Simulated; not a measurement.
# Angle-resolved view of the (110) face of bcc Ti (6-atom slab), part 2 of 2

Wanted: the bands by layer, the work function or ionisation potential, and valence spectra of the (110) face of bcc Ti (6-atom slab).

DFT, PBEsol, plane-wave PAW, default files, scalar-relativistic.

So far, work function, upper face (eV): step 3 (relaxing the atoms) 4.42.

This is not the structure that Ti takes at ambient pressure and room temperature (hexagonal, No. 194); it is a model or a phase of other conditions.

## 4. Layer-resolved bands, DOS and potential (continued)

A(k,E), middle over k along the path and E. Zero: Fermi level.

Ten even steps from '_' (0.01 eV⁻¹) to '@' (3.62 eV⁻¹), each cell a mean:
```
......::::--++**++::..::::::..--::::::::....::==****--....::
--::..::--==****##**==----------::::::::::--==++######====--
::--::--==++++==++##%%**==++**==--------++**++**====**%%##++
::--++******==----==**%%##%%%%++==--==**####**==----==++####
--==##@@##==......::----==--==--::::++****++--::....::------
::==##==--::______..::......::--::----------::________::....
++++++::....______....::..::::======++++::::::________::....
++++::::....______....::--::::::--======--......____......--
==::__................--====--::..::::..::..............::==
..____................::::..::::..::______::............::::
________..__............______..::..______................__
________....__..__....____________________....__........____
__________....__......______________________....____....____
__________..__......________________________..__....__..____
__________..______..__________________________..____..______
____________..__..____________________________..__....______
____________......____________________________......________
______________..________________________________....________
____________________________________________________________
____________________________________________________________
____________________________________________________________
____________________________________________________________
```
Columns: k along the path (Å⁻¹) from 0 to 7.21 (not evenly spaced); rows upwards: E (eV) from -7.7 to 1.08.

Peaks of A(k,E) at the labelled points: for each region the eleven nearest the zero at most, each over 6 % of that point's highest, and the highest may be left out; weight and spread sum the levels within three half widths or 0.3 eV, so near peaks share levels. Peaks of the spectral function, the first 40 of 72 rows:

| point | weight on | E (eV) | A (1/eV) | weight near the peak | rms spread of levels (eV) |
| --- | --- | --- | --- | --- | --- |
| (½,0) | total | -2.02 | 7.749 | 8 | 0.254 |
| (½,0) | total | -0.54 | 4.011 | 3 | 0.159 |
| (½,0) | total | 0.36 | 2.685 | 3 | 0.362 |
| (½,0) | total | 0.6 | 2.599 | 2 | 0.154 |
| (½,0) | top | -2 | 2.884 | 2.69 | 0.224 |
| (½,0) | top | -0.52 | 1.296 | 1.061 | 0.166 |
| (½,0) | top | 0.36 | 0.759 | 0.962 | 0.374 |
| (½,0) | middle | -2.08 | 2.044 | 2.619 | 0.307 |
| (½,0) | middle | -1.6 | 2.266 | 2.518 | 0.294 |
| (½,0) | middle | -0.56 | 1.423 | 0.877 | 0.114 |
| (½,0) | middle | 0.38 | 1.166 | 0.975 | 0.154 |
| (½,0) | middle | 0.62 | 1.183 | 0.975 | 0.154 |
| Γ | total | -5.74 | 1.868 | 2 | 0.269 |
| Γ | total | -5.22 | 1.943 | 2 | 0.269 |
| Γ | total | -4.4 | 1.873 | 1 | 0 |
| Γ | total | -3.5 | 1.964 | 1 | 0 |
| Γ | total | -2.82 | 2.397 | 2 | 0.146 |
| Γ | total | -2.6 | 2.357 | 2 | 0.146 |
| Γ | total | -0.42 | 4.5 | 5 | 0.199 |
| Γ | total | -0.08 | 6.054 | 6 | 0.307 |
| Γ | total | 0.98 | 8.543 | 9 | 0.293 |
| Γ | top | -5.74 | 0.477 | 0.655 | 0.257 |
| Γ | top | -5.22 | 0.777 | 0.655 | 0.257 |
| Γ | top | -4.4 | 0.633 | 0.334 | 0 |
| Γ | top | -3.5 | 0.672 | 0.339 | 0 |
| Γ | top | -2.84 | 0.901 | 0.672 | 0.14 |
| Γ | top | -0.42 | 1.81 | 1.949 | 0.193 |
| Γ | top | -0.1 | 2.224 | 2.145 | 0.269 |
| Γ | top | 1 | 3.014 | 2.876 | 0.281 |
| Γ | middle | -5.76 | 0.918 | 0.689 | 0.22 |
| Γ | middle | -5.24 | 0.391 | 0.689 | 0.22 |
| Γ | middle | -4.4 | 0.607 | 0.331 | 0 |
| Γ | middle | -3.5 | 0.618 | 0.321 | 0 |
| Γ | middle | -2.56 | 0.955 | 0.655 | 0.12 |
| Γ | middle | -0.02 | 1.676 | 1.7 | 0.334 |
| Γ | middle | 0.74 | 3.009 | 3.135 | 0.229 |
| (0,½) | total | -2.18 | 5.318 | 6 | 0.262 |
| (0,½) | total | -1.8 | 4.43 | 4 | 0.194 |
| (0,½) | total | -0.24 | 9.098 | 8 | 0.178 |
| (0,½) | total | 0.42 | 4.905 | 4 | 0.195 |

The DOS has structure finer than the step of the table below, so its rows give means over 0.5 eV, whole bins alone (the curve runs from -7.58 to 0.825 eV). Peaks (eV: height): total -1.68: 8.93, -0.17: 14.9; Ti 3d -1.68: 7.28, -0.17: 13.2; Ti 4s -2.27: 1.91, 0.03: 1.02; Ti 4p* 0.12: 1.03.

* holds the states left over by the projection beside any projected weight of its own. The DOS by E, zero at the Fermi level; means over each step; values in states/eV/cell:

| E (eV) | total | Ti 3d | Ti 4s | Ti 4p* |
| --- | --- | --- | --- | --- |
| -6.5 | 0 | 0 | 0 | 0 |
| -6.0 | 0.0287 | 2.6e-5 | 0.0284 | 2.2e-4 |
| -5.5 | 0.267 | 8.5e-4 | 0.263 | 0.00326 |
| -5.0 | 0.530 | 0.00624 | 0.513 | 0.0103 |
| -4.5 | 0.699 | 0.0224 | 0.659 | 0.0178 |
| -4.0 | 0.991 | 0.0641 | 0.899 | 0.0288 |
| -3.5 | 1.32 | 0.174 | 1.10 | 0.0402 |
| -3.0 | 1.89 | 0.468 | 1.36 | 0.0556 |
| -2.5 | 3.74 | 1.89 | 1.76 | 0.0846 |
| -2.0 | 6.55 | 4.75 | 1.65 | 0.155 |
| -1.5 | 7.32 | 6.13 | 0.959 | 0.234 |
| -1.0 | 5.21 | 4.73 | 0.260 | 0.229 |
| -0.5 | 12.1 | 11.2 | 0.386 | 0.562 |
| 0.0 | 14.3 | 12.4 | 0.935 | 0.917 |
| 0.5 | 10.5 | 8.97 | 0.646 | 0.839 |

This run's widths, added to any smearing of the DOS itself: Gaussian 0.15 eV, Lorentzian 0.2 eV plus 0.05 an eV of depth. The intensity by binding energy, zero at the Fermi level; values in % of the maximum within 13 eV:

| binding energy (eV) | 21.2 eV | 100 eV | 150 eV | 1486.7 eV | 8047.8 eV |
| --- | --- | --- | --- | --- | --- |
| -1.25 | 1.70 | 1.68 | 1.69 | 1.97 | 1.61 |
| -1.00 | 2.34 | 2.33 | 2.34 | 2.65 | 2.04 |
| -0.75 | 3.50 | 3.49 | 3.50 | 3.85 | 2.74 |
| -0.50 | 6.06 | 6.10 | 6.09 | 6.47 | 4.20 |
| -0.25 | 15.1 | 15.4 | 15.3 | 15.6 | 9.21 |
| 0.00 | 61.0 | 63.1 | 62.5 | 61.6 | 34.2 |
| 0.25 | 98.9 | 98.9 | 98.9 | 98.9 | 47.4 |
| 0.50 | 89.6 | 85.9 | 87.0 | 89.3 | 36.1 |
| 0.75 | 67.9 | 66.0 | 66.6 | 67.5 | 29.4 |
| 1.00 | 47.3 | 46.6 | 46.9 | 49.2 | 28.4 |
| 1.25 | 46.1 | 44.9 | 45.4 | 52.7 | 40.8 |
| 1.50 | 51.5 | 49.2 | 50.2 | 65.2 | 63.3 |
| 1.75 | 50.8 | 48.0 | 49.3 | 71.6 | 84.0 |
| 2.00 | 39.1 | 36.5 | 37.7 | 65.1 | 94.2 |
| 2.25 | 27.1 | 24.9 | 26.0 | 56.8 | 99.7 |
| 2.50 | 17.7 | 16.1 | 17.0 | 47.4 | 96.1 |
| 2.75 | 10.9 | 10.1 | 10.7 | 38.3 | 87.0 |
| 3.00 | 6.87 | 6.56 | 7.02 | 31.6 | 77.4 |
| 3.25 | 4.72 | 4.61 | 4.97 | 27.4 | 70.5 |
| 3.50 | 3.34 | 3.31 | 3.61 | 23.4 | 62.2 |
| 3.75 | 2.42 | 2.42 | 2.68 | 20.4 | 55.8 |
| 4.00 | 1.83 | 1.86 | 2.08 | 18.1 | 50.3 |
| 4.25 | 1.43 | 1.47 | 1.67 | 16.0 | 45.2 |
| 4.50 | 1.11 | 1.14 | 1.30 | 13.4 | 38.3 |
| 4.75 | 0.881 | 0.904 | 1.04 | 11.4 | 33.0 |
| 5.00 | 0.721 | 0.738 | 0.849 | 9.74 | 28.3 |
| 5.25 | 0.589 | 0.596 | 0.680 | 7.61 | 22.3 |
| 5.50 | 0.483 | 0.481 | 0.540 | 5.51 | 16.2 |
| 5.75 | 0.403 | 0.396 | 0.436 | 3.65 | 10.5 |
| 6.00 | 0.341 | 0.333 | 0.358 | 2.18 | 5.96 |
| 6.25 | 0.297 | 0.289 | 0.306 | 1.43 | 3.67 |
| 6.50 | 0.264 | 0.256 | 0.269 | 1.06 | 2.59 |
| 6.75 | 0.237 | 0.230 | 0.240 | 0.846 | 1.99 |
| 7.00 | 0.215 | 0.208 | 0.217 | 0.704 | 1.60 |
| 7.25 | 0.196 | 0.189 | 0.197 | 0.601 | 1.33 |
| 7.50 | 0.179 | 0.173 | 0.180 | 0.522 | 1.13 |

Maxima picked by a test of local sharpness, so broad peaks and shoulders can be missing; peaks within 0.45 eV of a curve's cut are left out. Valence peaks, by row:

| photon energy (eV) | binding energy (eV) | height (% of the maximum within 13 eV) | main shell | its share (%) |
| --- | --- | --- | --- | --- |
| 21.2 | 1.6 | 53.06 | Ti 3d | 99.25 |
| 21.2 | 0.25 | 100 | Ti 3d | 99.68 |
| 100 | 1.6 | 50.5 | Ti 3d | 98.74 |
| 100 | 0.25 | 100 | Ti 3d | 99.51 |
| 150 | 1.6 | 51.61 | Ti 3d | 98.14 |
| 150 | 0.25 | 100 | Ti 3d | 99.24 |
| 1487 | 1.7 | 71.99 | Ti 3d | 63.25 |
| 1487 | 0.25 | 100 | Ti 3d | 84.69 |
| 8048 | 2.3 | 100 | Ti 4s | 96.85 |
| 8048 | 0.2 | 49.48 | Ti 4s | 75.54 |

From the Fermi level. Planar mean, electrostatic potential against z:

| z (Å) | planar mean, electrostatic potential (eV) |
| --- | --- |
| 0.0 | 4.42 |
| 0.5 | 4.42 |
| 1.0 | 4.42 |
| 1.5 | 4.42 |
| 2.0 | 4.42 |
| 2.5 | 4.42 |
| 3.0 | 4.42 |
| 3.5 | 4.41 |
| 4.0 | 4.39 |
| 4.5 | 4.32 |
| 5.0 | 4.11 |
| 5.5 | 3.51 |
| 6.0 | 1.90 |
| 6.5 | -2.52 |
| 7.0 | -10.4 |
| 7.5 | -11.9 |
| 8.0 | -6.02 |
| 8.5 | -2.64 |
| 9.0 | -9.33 |
| 9.5 | -11.7 |
| 10.0 | -6.19 |
| 10.5 | -0.692 |
| 11.0 | -5.64 |
| 11.5 | -11.8 |
| 12.0 | -9.89 |
| 12.5 | -2.09 |
| 13.0 | -1.04 |
| 13.5 | -8.54 |
| 14.0 | -12.1 |
| 14.5 | -7.38 |
| 15.0 | -0.890 |
| 15.5 | -4.46 |
| 16.0 | -11.2 |
| 16.5 | -10.5 |
| 17.0 | -3.69 |
| 17.5 | -4.42 |
| 18.0 | -11.2 |
| 18.5 | -11.4 |
| 19.0 | -4.19 |
| 19.5 | 1.34 |
| 20.0 | 3.29 |
| 20.5 | 4.04 |
| 21.0 | 4.29 |
| 21.5 | 4.38 |
| 22.0 | 4.41 |
| 22.5 | 4.42 |
| 23.0 | 4.42 |
| 23.5 | 4.42 |
| 24.0 | 4.42 |
| 24.5 | 4.42 |
| 25.0 | 4.42 |

Shapes are the site's partial DOS without matrix elements, which overweights lines from ligand s bands. Table of intensity, Ti L-alpha by emission energy less the core level's binding energy, zero at the Fermi level; read off at these points:

| emission energy less the core level's binding energy (eV) | intensity, Ti L-alpha (% of the unpolarised maximum) |
| --- | --- |
| -7.58 | 0.215 |
| -7.28 | 0.238 |
| -6.97 | 0.265 |
| -6.67 | 0.298 |
| -6.38 | 0.338 |
| -5.97 | 0.407 |
| -5.67 | 0.478 |
| -5.38 | 0.576 |
| -5.08 | 0.715 |
| -4.78 | 0.918 |
| -4.47 | 1.22 |
| -4.17 | 1.68 |
| -3.88 | 2.39 |
| -3.58 | 3.55 |
| -3.27 | 5.54 |
| -2.88 | 11.1 |
| -2.58 | 19.6 |
| -2.27 | 32.1 |
| -1.98 | 46.8 |
| -1.68 | 56.8 |
| -1.38 | 56.2 |
| -1.07 | 57.4 |
| -0.78 | 76.1 |
| -0.47 | 98.1 |
| -0.38 | 99.9 |
| -0.17 | 88.6 |
| 0.03 | 60.0 |
| 0.23 | 30.6 |
| 0.53 | 9.28 |
| 0.82 | 4.18 |
| 1.12 | 2.57 |
| 1.43 | 1.79 |

Window up to 0.8 eV. Shell moments, by row:

| element | shell | occupied states an atom | centre of occupied part (eV) | rms width of occupied part (eV) | centre up to the window's top (eV) | rms width up to the window's top (eV) |
| --- | --- | --- | --- | --- | --- | --- |
| Ti | 4s | 0.8587 | -2.749 | 1.3 | -2.409 | 1.568 |
| Ti | 4p* | 0.1529 | -1.077 | 1.06 | -0.3839 | 1.092 |
| Ti | 3d | 2.989 | -1.015 | 0.7899 | -0.5587 | 0.939 |

The spectra weight each projected shell by its atomic cross section (Dirac–Hartree–Slater) and angular factor, for unpolarised light with the analyser at 54.7° from the beam. Broadening, on top of any smearing of the DOS itself: a Gaussian of 0.15 eV and a Lorentzian of 0.2 eV plus 0.05 times the binding energy (full widths), Fermi edge at 300 K. Each atom is damped by exp[−depth/(λ cos θ)], θ = 75° from the normal, λ from the universal curve. Curves are cut 10 eV under the photon energy, above any shell that the free atom's threshold puts out of reach, or at the lower edge of the window: 7.6 eV at 21.2 eV, 7.6 eV at 100 eV, 7.6 eV at 150 eV, 7.6 eV at 1486.7 eV and 7.6 eV at 8047.8 eV. A star in tables and legends marks shells that hold the states left over by the projection (2.9 % of the filled ones), a stand-in for orbitals that the files don't project on. Dipole terms alone, which is rough above 3 keV; no background, satellites or final-state effects.

How the area divides among the shells (%):

| shell | 21.2 eV | 100 eV | 150 eV | 1486.7 eV | 8047.8 eV |
| --- | --- | --- | --- | --- | --- |
| Ti 4s | 0.9 | 1.5 | 2.2 | 40.9 | 93.6 |
| Ti 4p* | 0.1 | 0.1 | 0.2 | 1.7 | 1.0 |
| Ti 3d | 99.0 | 98.4 | 97.6 | 57.4 | 5.4 |

Regions along c: top from 15.1 to 22.2 Å, middle from 10.5 to 15.1 Å.

States with weight above 0.08 nearest the zero at (½,0) of the zone, within the window kept, -5.8 to 1.1 eV (levels that the program groups as degenerate share a row):

| E (eV) | weight, total | weight, top | weight, middle |
| --- | --- | --- | --- |
| -1.99 | 1.00 | 0.48 | 0.04 |
| -1.83 | 1.00 | 0.43 | 0.14 |
| -1.60 | 1.00 | 0.27 | 0.45 |
| -1.59 | 1.00 | 0.22 | 0.56 |
| -1.32 | 1.00 | 0.30 | 0.40 |
| -0.60 | 1.00 | 0.31 | 0.39 |
| -0.51 | 1.00 | 0.30 | 0.39 |
| -0.23 | 1.00 | 0.45 | 0.10 |
| 0.34 | 1.00 | 0.27 | 0.47 |
| 0.65 | 1.00 | 0.25 | 0.51 |

States with weight above 0.08 nearest the zero at Γ of the zone, within the window kept, -5.8 to 1.1 eV (levels that the program groups as degenerate share a row):

| E (eV) | weight, total | weight, top | weight, middle |
| --- | --- | --- | --- |
| -0.51 | 1.00 | 0.37 | 0.26 |
| -0.44 | 1.00 | 0.47 | 0.06 |
| -0.10 | 1.00 | 0.47 | 0.06 |
| -0.08 | 1.00 | 0.47 | 0.07 |
| -0.03 | 1.00 | 0.17 | 0.65 |
| 0.43 | 1.00 | 0.20 | 0.61 |
| 0.66 | 1.00 | 0.09 | 0.81 |
| 0.82 | 1.00 | 0.29 | 0.42 |
| 0.82 | 1.00 | 0.32 | 0.35 |
| 0.98 | 1.00 | 0.45 | 0.09 |

States with weight above 0.08 nearest the zero at (0,½) of the zone, within the window kept, -5.8 to 1.1 eV (levels that the program groups as degenerate share a row):

| E (eV) | weight, total | weight, top | weight, middle |
| --- | --- | --- | --- |
| -2.40 | 2.00 | 0.54 | 0.93 |
| -2.16 | 2.00 | 0.76 | 0.48 |
| -1.77 | 2.00 | 0.71 | 0.59 |
| -0.43 | 2.00 | 0.33 | 1.34 |
| -0.28 | 2.00 | 0.66 | 0.69 |
| -0.18 | 2.00 | 0.92 | 0.15 |
| 0.06 | 2.00 | 0.67 | 0.66 |
| 0.45 | 2.00 | 0.70 | 0.60 |

States with weight above 0.08 nearest the zero at (½,½) of the zone, within the window kept, -5.8 to 1.1 eV (levels that the program groups as degenerate share a row):

| E (eV) | weight, total | weight, top | weight, middle |
| --- | --- | --- | --- |
| -2.40 | 2.00 | 0.54 | 0.93 |
| -2.16 | 2.00 | 0.76 | 0.48 |
| -1.77 | 2.00 | 0.71 | 0.59 |
| -0.43 | 2.00 | 0.33 | 1.34 |
| -0.28 | 2.00 | 0.66 | 0.69 |
| -0.18 | 2.00 | 0.92 | 0.15 |
| 0.06 | 2.00 | 0.67 | 0.66 |
| 0.45 | 2.00 | 0.70 | 0.60 |

The largest force component on a free atom is 0.005 eV/Å, so the atoms are at rest for these settings too. At the Fermi level the DOS is 14.60 states/eV a cell, and on the broadened curves Ti 3d holds 86 % of the total there.

## 5. Results

| Item | Value |
| --- | --- |
| work function | 4.42 eV |
| states held at the top | -0.10 eV at Γ (47 % on each face); -0.44 eV at Γ (47 % on each face); -1.99 eV at (½,0) (48 % on each face); -2.03 eV at (½,0) (47 % on each face) |
| Ti 3d centre of the filled part above −10 eV, from the plotted curve, layer 1 | -0.95 eV |
| Ti 3d centre of the filled part above −10 eV, from the plotted curve, layer 3 | -1.04 eV |
| Ti 3d centre of the filled part above −10 eV, from the plotted curve, middle | -1.04 eV |

What this shows: The Fermi level of the (110) face of bcc Ti (6-atom slab) lies 4.42 eV below the vacuum. 4 levels of weight over 0.3 between −3.0 and 1.1 eV at the labelled points keep to the outer layers (over 36 % in the top region, under 6 % in the middle), as surface states do (in so thin a slab a quantum-well level with a node in the middle can look the same); of these the nearest to the zero is at -0.10 eV (Γ). In the main run, from 1486.7 eV towards hard X-rays the Ti 4s share grows by 53 points, as its cross section falls more slowly with photon energy than those of the shells it gains on. Small or evenly spaced maxima in the DOS and spectra can be ripples of the k-mesh or the slab's few quantum-well levels. The slab's own atoms span 10.9 Å, so bulk bands appear as a few quantum-well levels, and states of the two faces can mix.

Wall times of the underlying runs (PBEsol, Ti, cutoff 420 eV), all on 4 threads of AMD EPYC 7B13 (Zen 3), shared host:

| run | atoms | k-mesh | wall time |
| --- | --- | --- | --- |
| SCF | 1 | 10×10×10 | 0.37 s |
| relaxation of atoms | 6 | 18×18×1 | 36 s |
| SCF, states at listed k-points, fields at the nuclei and DOS | 6 | 22×22×1 | 21 s |

[Logs are printed without paths, hosts, clocks, repeated set-up lines and the standing remarks that a program may print on its own settings, such as how far it seeks lower states.]

[Hosts, paths, dates, database ids (printed as entryN), source tags and the programs' standing remarks are cut or masked in the printed files.]

[Maps of the electrostatic potential energy from the program leave out the sawtooth potential of an applied field or a dipole correction, so their vacuum need not be flat; work functions include it.]
